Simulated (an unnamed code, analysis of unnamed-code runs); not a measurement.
# The vacancy V_S (site 2) in SrAl2S4 (Cccm) at charge +1

Wanted: the geometry of V_S (site 2) at charge +1 in SrAl2S4 (Cccm), and the states that it brings. We take a cell of 56 host atoms with 1 S taken out.

Program: the unnamed code. Level of theory: plane-wave PAW DFT, PBEsol; relaxation and single points of a defect supercell at fixed charge in a uniform background. Results are calculated unless marked as measured.

## 1. The structure

The cell holds 55 atoms: 8 Sr, 16 Al and 31 S. Cell: a = 14.695 Å, b = 11.978 Å, c = 11.937 Å, α = 75.8°, β = 52.2°, γ = 52.0°. It derives from SrAl2S4 (space group Cccm). Nearest the centre at fractional (0.417, 0.417, 0.833): Al12 at 2.27 Å, Al14 at 2.27 Å, Sr6 at 3.11 Å, Sr8 at 3.11 Å, S48 at 3.44 Å, S52 at 3.45 Å, S49 at 3.45 Å, S30 at 3.75 Å. The cell carries charge +1.

Known beforehand: the electronic dielectric constant, (5.15, 4.65, 4.64), and the static one, (9.32, 8.46, 7.92), from a response run on this crystal (DFPT, PBEsol) at that run's own cell.

The cell's shortest repeat is 11.8 Å.

Spin is on, and the cell's moment is fixed at 1 μB.

## 2. Relaxing the atoms, PBEsol

Each atom starts 0.08 Å or so off its site in a random direction: a symmetric start keeps its symmetry, and would miss off-centre moves and Jahn–Teller distortions. Forces are taken at the zone centre alone. The cell holds 1 electron fewer than the neutral one, with a uniform background that keeps it neutral on the whole. The electron count is odd, so at least one spin is unpaired; this run locks the moment at 1 μB.

Input file qp1_M1.relax_smeared/input.yaml:

```yaml
crystal:
  lattice:
    - [0.0, 10.36681709, 10.41477452]
    - [5.91708563, 0.0, 10.41477452]
    - [5.91708563, 10.36681709, 0.0]
  atoms:
    - { symbol: Sr, position: [0.375, 0.875, 0.125] }
    - { symbol: Sr, position: [0.375, 0.875, 0.625] }
    - { symbol: Sr, position: [0.875, 0.375, 0.125] }
    - { symbol: Sr, position: [0.875, 0.375, 0.625] }
    - { symbol: Sr, position: [0.125, 0.625, 0.375] }
    - { symbol: Sr, position: [0.125, 0.625, 0.875] }
    - { symbol: Sr, position: [0.625, 0.125, 0.375] }
    - { symbol: Sr, position: [0.625, 0.125, 0.875] }
    - { symbol: Al, position: [0.11860939, 0.88139061, 0.11981368] }
    - { symbol: Al, position: [0.11860939, 0.88139061, 0.61981368] }
    - { symbol: Al, position: [0.61860939, 0.38139061, 0.11981368] }
    - { symbol: Al, position: [0.61860939, 0.38139061, 0.61981368] }
    - { symbol: Al, position: [0.38139061, 0.61860939, 0.38018632] }
    - { symbol: Al, position: [0.38139061, 0.61860939, 0.88018632] }
    - { symbol: Al, position: [0.88139061, 0.11860939, 0.38018632] }
    - { symbol: Al, position: [0.88139061, 0.11860939, 0.88018632] }
    - { symbol: Al, position: [0.36981368, 0.13018632, 0.36860939] }
    - { symbol: Al, position: [0.36981368, 0.13018632, 0.86860939] }
    - { symbol: Al, position: [0.86981368, 0.63018632, 0.36860939] }
    - { symbol: Al, position: [0.86981368, 0.63018632, 0.86860939] }
    - { symbol: Al, position: [0.13018632, 0.36981368, 0.13139061] }
    - { symbol: Al, position: [0.13018632, 0.36981368, 0.63139061] }
    - { symbol: Al, position: [0.63018632, 0.86981368, 0.13139061] }
    - { symbol: Al, position: [0.63018632, 0.86981368, 0.63139061] }
    - { symbol: S, position: [0.32363615, 0.67636385, 0.09106717] }
    - { symbol: S, position: [0.32363615, 0.67636385, 0.59106717] }
    - { symbol: S, position: [0.82363615, 0.17636385, 0.09106717] }
    - { symbol: S, position: [0.82363615, 0.17636385, 0.59106717] }
    - { symbol: S, position: [0.17636385, 0.82363615, 0.40893283] }
    - { symbol: S, position: [0.17636385, 0.82363615, 0.90893283] }
    - { symbol: S, position: [0.67636385, 0.32363615, 0.40893283] }
    - { symbol: S, position: [0.67636385, 0.32363615, 0.90893283] }
    - { symbol: S, position: [0.34106717, 0.15893283, 0.07363615] }
    - { symbol: S, position: [0.34106717, 0.15893283, 0.57363615] }
    - { symbol: S, position: [0.84106717, 0.65893283, 0.07363615] }
    - { symbol: S, position: [0.84106717, 0.65893283, 0.57363615] }
    - { symbol: S, position: [0.15893283, 0.34106717, 0.42636385] }
    - { symbol: S, position: [0.15893283, 0.34106717, 0.92636385] }
    - { symbol: S, position: [0.65893283, 0.84106717, 0.42636385] }
    - { symbol: S, position: [0.65893283, 0.84106717, 0.92636385] }
    - { symbol: S, position: [0.41743096, 0.91743096, 0.33256904] }
    - { symbol: S, position: [0.41743096, 0.91743096, 0.83256904] }
    - { symbol: S, position: [0.91743096, 0.41743096, 0.33256904] }
    - { symbol: S, position: [0.91743096, 0.41743096, 0.83256904] }
    - { symbol: S, position: [0.08256904, 0.08256904, 0.16743096] }
    - { symbol: S, position: [0.08256904, 0.08256904, 0.66743096] }
    - { symbol: S, position: [0.58256904, 0.58256904, 0.16743096] }
    - { symbol: S, position: [0.58256904, 0.58256904, 0.66743096] }
    - { symbol: S, position: [0.08256904, 0.58256904, 0.16743096] }
    - { symbol: S, position: [0.08256904, 0.58256904, 0.66743096] }
    - { symbol: S, position: [0.58256904, 0.08256904, 0.16743096] }
    - { symbol: S, position: [0.58256904, 0.08256904, 0.66743096] }
    - { symbol: S, position: [0.41743096, 0.41743096, 0.33256904] }
    - { symbol: S, position: [0.41743096, 0.41743096, 0.83256904] }
    - { symbol: S, position: [0.91743096, 0.91743096, 0.33256904] }
    - { symbol: S, position: [0.91743096, 0.91743096, 0.83256904] }
  supercell: [1, 1, 1]
  defects: [{ vacancy: 53 }]
total_charge: 1
basis:
  ecutwfc: 280
  xc_grid: 2
hamiltonian:
  xc: pbesol
kpoints:
  mp_grid: { grid: [1, 1, 1] }
magnetization:
  spin_polarized: true
  initial_magnetization: 1
  spin_locking: { lock_magnetization: hard }
scf:
  occupations: { method: fermi_dirac, width: 0.01 }
  max_iter: 100
output:
  forces: true
  charged_corrections: { epsilon: [5.15, 4.65, 4.64], static_epsilon: [9.32, 8.46, 7.92] }
relax:
  f_tol: 0.01
  max_steps: 80
  random_displacement: { amplitude: 0.08, seed: 7 }
checkpoint:
  write: "../qp1_M1.relax_smeared.run"
  compress: false
  write_wavefunctions: true
  write_every: 100000
```

The run is started by

```console
> dft run input.yaml --threads 4 --pin off --max-ram 7536MiB --backend cpu --events-out ev --progress --plain --runs-dir out
```

Numbers of over 12 decimals in the logs are rounded to 6 here.

The program printed:

```text
[... repeated set-up lines and file paths are left out, and long positions are rounded to six places ...]
Warning: basis.ecutwfc = 280 eV is below the records' recommended 420 eV, and the density's cutoff is lower with it unless basis.ecutrho_ratio is high enough to keep the records' density cutoff: compare with a run at a higher cutoff
Engine: dft, x86_64-unknown-linux-gnu
Pseudopotentials: kind: paw
Pseudopotential: Sr, paw, valence charge 10, recommended cutoff 420 eV (normal), Sr.paw
Pseudopotential: Al, paw, valence charge 3, recommended cutoff 420 eV (normal), Al.paw
Pseudopotential: S, paw, valence charge 6, recommended cutoff 420 eV (normal), S.paw
Functional definition: PBEsol
  exchange = pbesol_x
  correlation = pbesol_c
Crystal: 55 atoms, lattice volume = 1277.713 Å³
Basis set: ecut = 280 eV, 13585 PW (Γ), exchange–correlation on 162×144×144 points (8 copies of the dense FFT grid, shifted against one another)
Bands: 212, of which v1, the nominal top of the filled ones, is band 157 counted from 1 (156 counted from 0)
Symmetry: 1 space group operations
k-points: 1
Non-local potential: Sr, projectors of the file, l = 0: 3, l = 1: 2, l = 2: 2
Non-local potential: Al, projectors of the file, l = 0: 2, l = 1: 2, l = 2: 1
Non-local potential: S, projectors of the file, l = 0: 2, l = 1: 2, l = 2: 2
PAW form: soft (Blöchl's): semilocal exchange-correlation on the pseudo side does not see the compensation charge
PAW frozen core: Sr, regenerated for the run's functional, and the local potential with it (the file was generated under x = pbe(κ = 0.804, μ = 0.219515), c = pbe(β = 0.066725))
PAW frozen core: Al, regenerated for the run's functional, and the local potential with it (the file was generated under x = pbe(κ = 0.804, μ = 0.219515), c = pbe(β = 0.066725))
PAW frozen core: S, regenerated for the run's functional, and the local potential with it (the file was generated under x = pbe(κ = 0.804, μ = 0.219515), c = pbe(β = 0.066725))
PAW one-centre angular grid: Sr, 110 points (default); XC on 64 Gauss nodes
PAW one-centre angular grid: Al, 110 points (default); XC on 64 Gauss nodes
PAW one-centre angular grid: S, 110 points (default); XC on 64 Gauss nodes
Initial density: superposition of atomic densities (chi_scale 0.1, normalization cell, long waves kept (reshape's long-wave potential 0.10 eV rms))
Starting moments: Σ|m| = 1 μB on 55 of 55 sites
Initial wavefunctions: pseudopotential atomic-orbital guess
Functional: x = pbesol(κ = 0.804, μ = 0.123457), c = pbesol(β = 0.046)
SCF iter   1: F=—  HF=-63855.327045 eV  |F-HF|=—  |Δ(HF+E_count)|=         —  Δρ=1.94e-2 (↑1.88e-2 ↓1.94e-2)  dr2=3.21e1  dr2_m=4.31e-2  M=1.000 μB ∫|m|=1.015 μB  β_m=0.30  ethr=3.10e-3  ⟨swp⟩=8.0  Hψ=2260  notcnv=0  defer=39
preconditioner: auto → Resta (q_TF=auto, 2.158 Å⁻¹)  ε∞=4.2  [insulator: Δε(μ)=1.340 eV  Ē_g=9.161 eV  σ=0.010 eV  W_gap=1.00  n_scr=192 (ndim 8)  ℏωp=16.4 eV  f_vac=0.000  D(μ)=0.00/eV (n_scr^D=0)  ε∞_Penn≈4.2]
spin=Collinear: Resta preconditioning applied to the charge; magnetization (m = ρ↑ − ρ↓) channel mixes plain (no charge-response kernel on spin).
SCF iter   2: F=—  HF=-63849.281618 eV  |F-HF|=—  |Δ(HF+E_count)|=    6.05e0  Δρ=1.38e-2 (↑1.34e-2 ↓1.38e-2)  dr2=1.66e1  dr2_m=2.56e-2  M=1.000 μB ∫|m|=1.017 μB  β_m=0.65  ethr=3.10e-3  ⟨swp⟩=4.0  Hψ=795  notcnv=0  defer=100
SCF iter   3: F=—  HF=-63843.090864 eV  |F-HF|=—  |Δ(HF+E_count)|=    6.19e0  Δρ=2.29e-3 (↑2.28e-3 ↓2.29e-3)  dr2=3.19e-1  dr2_m=3.03e-4  M=1.000 μB ∫|m|=1.051 μB  β_m=0.82  ethr=3.10e-3  ⟨swp⟩=4.5  Hψ=912  notcnv=0  defer=99
SCF iter   4: F=—  HF=-63843.126130 eV  |F-HF|=—  |Δ(HF+E_count)|=   3.53e-2  Δρ=4.67e-4 (↑4.67e-4 ↓4.49e-4)  dr2=2.46e-2  dr2_m=2.24e-5  M=1.000 μB ∫|m|=1.058 μB  β_m=0.88  ethr=1.02e-4  ⟨swp⟩=4.0  Hψ=684  notcnv=0  defer=96
SCF iter   5: F=—  HF=-63843.140976 eV  |F-HF|=—  |Δ(HF+E_count)|=   1.48e-2  Δρ=1.78e-4 (↑1.78e-4 ↓1.78e-4)  dr2=4.11e-3  dr2_m=1.77e-6  M=1.000 μB ∫|m|=1.056 μB  β_m=0.94  ethr=7.87e-6  ⟨swp⟩=3.5  Hψ=544  notcnv=0  defer=96
SCF iter   6: F=—  HF=-63843.147587 eV  |F-HF|=—  |Δ(HF+E_count)|=   6.61e-3  Δρ=6.85e-5 (↑6.78e-5 ↓6.85e-5)  dr2=6.66e-4  dr2_m=2.82e-7  M=1.000 μB ∫|m|=1.056 μB  β_m=0.97  ethr=1.31e-6  ⟨swp⟩=3.5  Hψ=563  notcnv=0  defer=96
SCF iter   7: F=—  HF=-63843.149188 eV  |F-HF|=—  |Δ(HF+E_count)|=   1.60e-3  Δρ=2.63e-5 (↑2.61e-5 ↓2.63e-5)  dr2=7.99e-5  dr2_m=6.99e-8  M=1.000 μB ∫|m|=1.055 μB  β_m=0.98  ethr=2.13e-7  ⟨swp⟩=3.0  Hψ=736  notcnv=0  defer=96
SCF iter   8: F=—  HF=-63843.149305 eV  |F-HF|=—  |Δ(HF+E_count)|=   1.17e-4  Δρ=8.98e-6 (↑8.83e-6 ↓8.98e-6)  dr2=8.92e-6  dr2_m=3.76e-9  M=1.000 μB ∫|m|=1.055 μB  β_m=0.99  ethr=2.55e-8  ⟨swp⟩=2.0  Hψ=589  notcnv=0  defer=96
SCF iter   9: F=-63843.149317 eV  HF=-63843.149317 eV  |F-HF|=2.05e-7  |Δ(HF+E_count)|=   1.18e-5  Δρ=2.54e-6 (↑2.51e-6 ↓2.54e-6)  dr2=5.64e-7  dr2_m=4.80e-10  M=1.000 μB ∫|m|=1.055 μB  ethr=7.99e-10  ⟨swp⟩=4.0  Hψ=1344  notcnv=0
SCF 1 converged in 9 iterations: F = -63843.149317 eV  dr2 = 5.64e-7
  greatest PAW one-centre occupation: 0.986 electrons in one spin orbital (limit 2), on the Sr atom at site 5 (counted from 0), in its partial waves of l = 0
relax step   1: F+E_penalty+E_count = -63843.14931671 eV  Δ(F+E_penalty+E_count) = +0.000e0 eV  max|allowed force component| = 1.627e0 eV/Å  Δτ_max = 0.0000 Å  (9 SCF iters, dr2 threshold 2.50e-6 eV, accepted)
[... the SCF cycles and remarks between the steps are left out from here to the last step ...]
relax step   2: F+E_penalty+E_count = -63844.52395472 eV  Δ(F+E_penalty+E_count) = -1.375e0 eV  max|allowed force component| = 9.635e-1 eV/Å  Δτ_max = 0.1986 Å  (6 SCF iters, dr2 threshold 1.00e-4 eV, accepted)
relax step   3: F+E_penalty+E_count = -63844.77480889 eV  Δ(F+E_penalty+E_count) = -2.509e-1 eV  max|allowed force component| = 1.721e-1 eV/Å  Δτ_max = 0.1260 Å  (6 SCF iters, dr2 threshold 5.80e-5 eV, accepted)
relax step   4: F+E_penalty+E_count = -63844.79431261 eV  Δ(F+E_penalty+E_count) = -1.950e-2 eV  max|allowed force component| = 6.523e-2 eV/Å  Δτ_max = 0.0454 Å  (6 SCF iters, dr2 threshold 1.85e-6 eV, accepted)
relax step   5: F+E_penalty+E_count = -63844.79570863 eV  Δ(F+E_penalty+E_count) = -1.396e-3 eV  max|allowed force component| = 1.052e-2 eV/Å  Δτ_max = 0.0202 Å  (6 SCF iters, dr2 threshold 2.66e-7 eV, accepted)
SCF iter   1: F=—  HF=-63844.795602 eV  |F-HF|=—  |Δ(HF+E_count)|=         —  Δρ=5.59e-5 (↑5.41e-5 ↓5.59e-5)  dr2=1.41e-4  dr2_m=6.93e-7  M=1.000 μB ∫|m|=1.050 μB  β_m=0.30  ethr=4.88e-7  ⟨swp⟩=5.0  Hψ=963  notcnv=0  defer=97
SCF iter   2: F=—  HF=-63844.795569 eV  |F-HF|=—  |Δ(HF+E_count)|=   3.31e-5  Δρ=4.03e-5 (↑3.89e-5 ↓4.03e-5)  dr2=6.98e-5  dr2_m=3.96e-7  M=1.000 μB ∫|m|=1.050 μB  β_m=0.65  ethr=4.50e-8  ⟨swp⟩=1.0  Hψ=488  notcnv=0  defer=97
SCF iter   3: F=—  HF=-63844.795835 eV  |F-HF|=—  |Δ(HF+E_count)|=   2.66e-4  Δρ=5.02e-6 (↑4.66e-6 ↓5.02e-6)  dr2=1.04e-6  dr2_m=1.79e-8  M=1.000 μB ∫|m|=1.051 μB  β_m=0.72  ethr=2.23e-8  ⟨swp⟩=2.0  Hψ=622  notcnv=0  defer=97
iter 4 did not close the SCF: its close was put off for a magnetic moment that had not settled (scf_convergence_deferred on its scf_iter line)
SCF iter   4: F=-63844.795835 eV  HF=-63844.795835 eV  |F-HF|=2.25e-8  |Δ(HF+E_count)|=   1.32e-7  Δρ=1.17e-6 (↑1.16e-6 ↓1.17e-6)  dr2=8.02e-8  dr2_m=2.36e-9  M=1.000 μB ∫|m|=1.051 μB  β_m=0.78  ethr=3.19e-11  ⟨swp⟩=4.5  Hψ=1244  notcnv=0
SCF iter   5: F=-63844.795835 eV  HF=-63844.795835 eV  |F-HF|=4.82e-9  |Δ(HF+E_count)|=   3.68e-8  Δρ=3.97e-7 (↑3.71e-7 ↓3.97e-7)  dr2=1.01e-8  dr2_m=2.61e-10  M=1.000 μB ∫|m|=1.051 μB  ethr=2.56e-11  ⟨swp⟩=2.0  Hψ=1003  notcnv=0
SCF 6 converged in 5 iterations: F = -63844.795835 eV  dr2 = 1.01e-8
relax step   6: F+E_penalty+E_count = -63844.79583543 eV  Δ(F+E_penalty+E_count) = -1.268e-4 eV  max|allowed force component| = 1.821e-3 eV/Å  Δτ_max = 0.0048 Å  (5 SCF iters, accepted)
NSCF: frozen V_eff on 1 k-points
the band table was solved once a step of the walk had ended and its energy, with any forces and stress, was formed, with the checks that follow a solve (2038 applications of the Hamiltonian). They found nothing against the state; [...]
SCF converged after 5 iterations
Magnetization: 1.0000 μB (157.0000 up, 156.0000 down)
Absolute magnetization: 1.0537 μB (∫|ρ↑−ρ↓|, with the PAW one-centre terms)
Spin contamination: 0.0031 ħ² per cell (⟨S²⟩ above its minimum at these occupations)
Per-site moments (μB) at R_I (Å): [(0.000940787, 1.257988), (0.000526473, 1.251003), (0.000941408, 1.257885), [... 52 left out ...]
Free energy (F): -63844.795835 eV
Harris-Foulkes:  -63844.795835 eV  (|F-HF|=4.82e-9)
Internal energy: -63844.795835 eV  (E = F + TS)
E sigma→0 (E₀):  -63844.795835 eV
Fermi energy:    5.555177 (↑ 6.311262, ↓ 5.174278) eV
--- Per-component energies (eV) ---
  E_band       = -1021.645429
  E_kinetic    = 5656.054248
  E_local      = -10510.650614  (includes V_loc(G=0)·N_el)
  E_nonlocal   = 2673.704397
  E_hartree    = 3092.764662
  E_xc         = -4992.397514
  E_vxc        = -4479.302463  (∫ρ·V_xc dr)
  E_paw        = -46542.925568  (= ΣΔE_a)
  E_vpaw       = -546.979346  (= ΣTr[D̂ρ^β])
  E_aug_tail   = -0.000181  (compensation charges beyond the density's cutoff)
  E_ewald      = -13224.646698
  E_core_change = 3.301432  (= ΣΔE_core)
  E_smearing   = -0.000000  (= −TS)
  E_closure    = -0.000000  (closes the sum)
  E_deformation_potential = 12.107046  (in the stress; not in F)
  Σ components = -63844.795835   (vs F -63844.795835, Δ=0.00e0)
--- Forces (eV/Å), atoms counted from 1 ---
  atom   1  Sr    -0.00033846    -0.00008144    -0.00009358
  atom   2  Sr     0.00023638     0.00044482     0.00025942
  [... 3 atoms left out ...]
  atom   6  Sr    -0.00019671    -0.00022713    -0.00023237
  [... 1 atom left out ...]
  atom   8  Sr     0.00014291     0.00166405    -0.00032109
  [... 3 atoms left out ...]
  atom  12  Al    -0.00014357    -0.00005036     0.00128551
  [... 1 atom left out ...]
  atom  14  Al    -0.00068987     0.00009626     0.00054445
  [... 3 atoms left out ...]
  atom  18  Al    -0.00012725    -0.00027256    -0.00182091
  [... 9 atoms left out ...]
  atom  28  S      0.00001979     0.00030127     0.00065852
  [... 1 atom left out ...]
  atom  30  S      0.00072224    -0.00007708     0.00046317
  [... 17 atoms left out ...]
  atom  48  S      0.00003111    -0.00066547    -0.00031017
  atom  49  S      0.00028614     0.00032494     0.00010420
  [... 2 atoms left out ...]
  atom  52  S     -0.00044420    -0.00002079     0.00021719
  [... 3 atoms left out ...]
  max |Σ_I F_I| component: 2.80e-5 eV/Å
--- Charged-cell corrections in eV (Makov–Payne, q = +1.000 e, ε = [9.320, 8.460, 7.920]) ---
  F (periodic)     = -63844.795835  (uncorrected; the corrections below are reported, never added to it)
  E_corr1          = +0.223219  (monopole, q²α_M/2ε̄L, of the cell on which ε is isotropic)
  F Makov-Payne    = -63844.572616  (F + E_corr1; no measured alignment; for a localised charge, not one spread in a band: unchecked)
  no potential alignment in this run, which stands beside a crystal: run the host's input off dft write-host-input, and read the two finished runs by dft place-levels (neither reads a slab, a wire or a sheet, whose cell leaves a vacuum)
--- Band table (eV) ---
  k-point 0 ↑: bands = ["-29.3123", "-29.3121", "-29.1764", "-29.1760", [... 204 left out ...] "10.4956", "10.5099", "10.5375", "10.5580"]
  k-point 0 ↓: bands = ["-29.3101", "-29.3099", "-29.1761", "-29.1757", [... 204 left out ...] "10.5014", "10.5238", "10.5507", "10.5616"]
--- Relaxed structure (6 steps of the walk, 6 accepted, 0 SCFs on fresh bases) ---
  F+E_penalty+E_count = -63844.79583543 eV   max|allowed force component| = 1.821e-3 eV/Å
  atoms:
    - { symbol: Sr, position: [0.372504, 0.877315, 0.127189] }
    - { symbol: Sr, position: [0.371647, 0.881092, 0.623128] }
    [... 3 atoms left out ...]
    - { symbol: Sr, position: [0.108236, 0.636360, 0.882407] }
    [... 1 atom left out ...]
    - { symbol: Sr, position: [0.634262, 0.110361, 0.873247] }
    [... 3 atoms left out ...]
    - { symbol: Al, position: [0.624002, 0.389895, 0.611852] }
    [... 1 atom left out ...]
    - { symbol: Al, position: [0.387810, 0.626136, 0.874533] }
    [... 3 atoms left out ...]
    - { symbol: Al, position: [0.368943, 0.131776, 0.868537] }
    [... 9 atoms left out ...]
    - { symbol: S, position: [0.815402, 0.181675, 0.595981] }
    [... 1 atom left out ...]
    - { symbol: S, position: [0.179608, 0.817487, 0.907188] }
    [... 17 atoms left out ...]
    - { symbol: S, position: [0.586746, 0.588806, 0.662369] }
    - { symbol: S, position: [0.084733, 0.583096, 0.164236] }
    [... 2 atoms left out ...]
    - { symbol: S, position: [0.580999, 0.086847, 0.668197] }
    [... 3 atoms left out ...]
```

Wall time 30 s (4 threads of Intel Xeon Platinum 8488C (Sapphire Rapids), shared host); peak memory 1.5 GiB; 1.8 min of CPU time.

Step by step:

```csv
step,energy less that of the first step (eV),largest force component (eV/Å)
1,0.0000,1.6268
2,-1.3746,0.9635
3,-1.6255,0.1721
4,-1.6450,0.0652
5,-1.6464,0.0105
6,-1.6465,0.0018
```

The atoms that moved most (Å, from the sites as typed, ahead of the random displacement, the mean shift of all atoms taken out):

```csv
atom,dx,dy,dz,length
Al14,0.004,0.017,0.148,0.149
Al12,-0.004,-0.017,0.148,0.149
Sr6,0.104,-0.088,-0.053,0.146
Sr8,-0.104,0.087,-0.053,0.146
S48,0.000,0.000,0.112,0.112
S30,-0.054,0.025,-0.027,0.065
S28,0.053,-0.025,-0.027,0.065
Sr2,0.018,-0.045,0.032,0.058
```

The largest force component ends at 0.0018 eV/Å, within the tolerance of 0.01 eV/Å. The energy fell by 1.65 eV, counted from the randomly displaced start.

Neighbours of the ideal centre at the end:

```csv
atom,distance (Å)
Al12,2.378
Al14,2.386
Sr8,3.239
Sr6,3.262
S52,3.406
S49,3.419
S48,3.548
S28,3.669
S30,3.689
```

(Part 1 of 2 ends here.)

[Logs are printed without paths, hosts, clocks, repeated set-up lines and the standing remarks that a program may print on its own settings, such as how far it seeks lower states.]

[Hosts, paths, dates, database ids (printed as entryN), source tags and the programs' standing remarks are cut or masked in the printed files.]

[A defect's name tells the site on which it was built; relaxed atoms can leave that site.]

[For some hosts the program warned that the k-mesh of the response run may be too coarse for force constants and the static dielectric constant; such warnings are not shown here.]
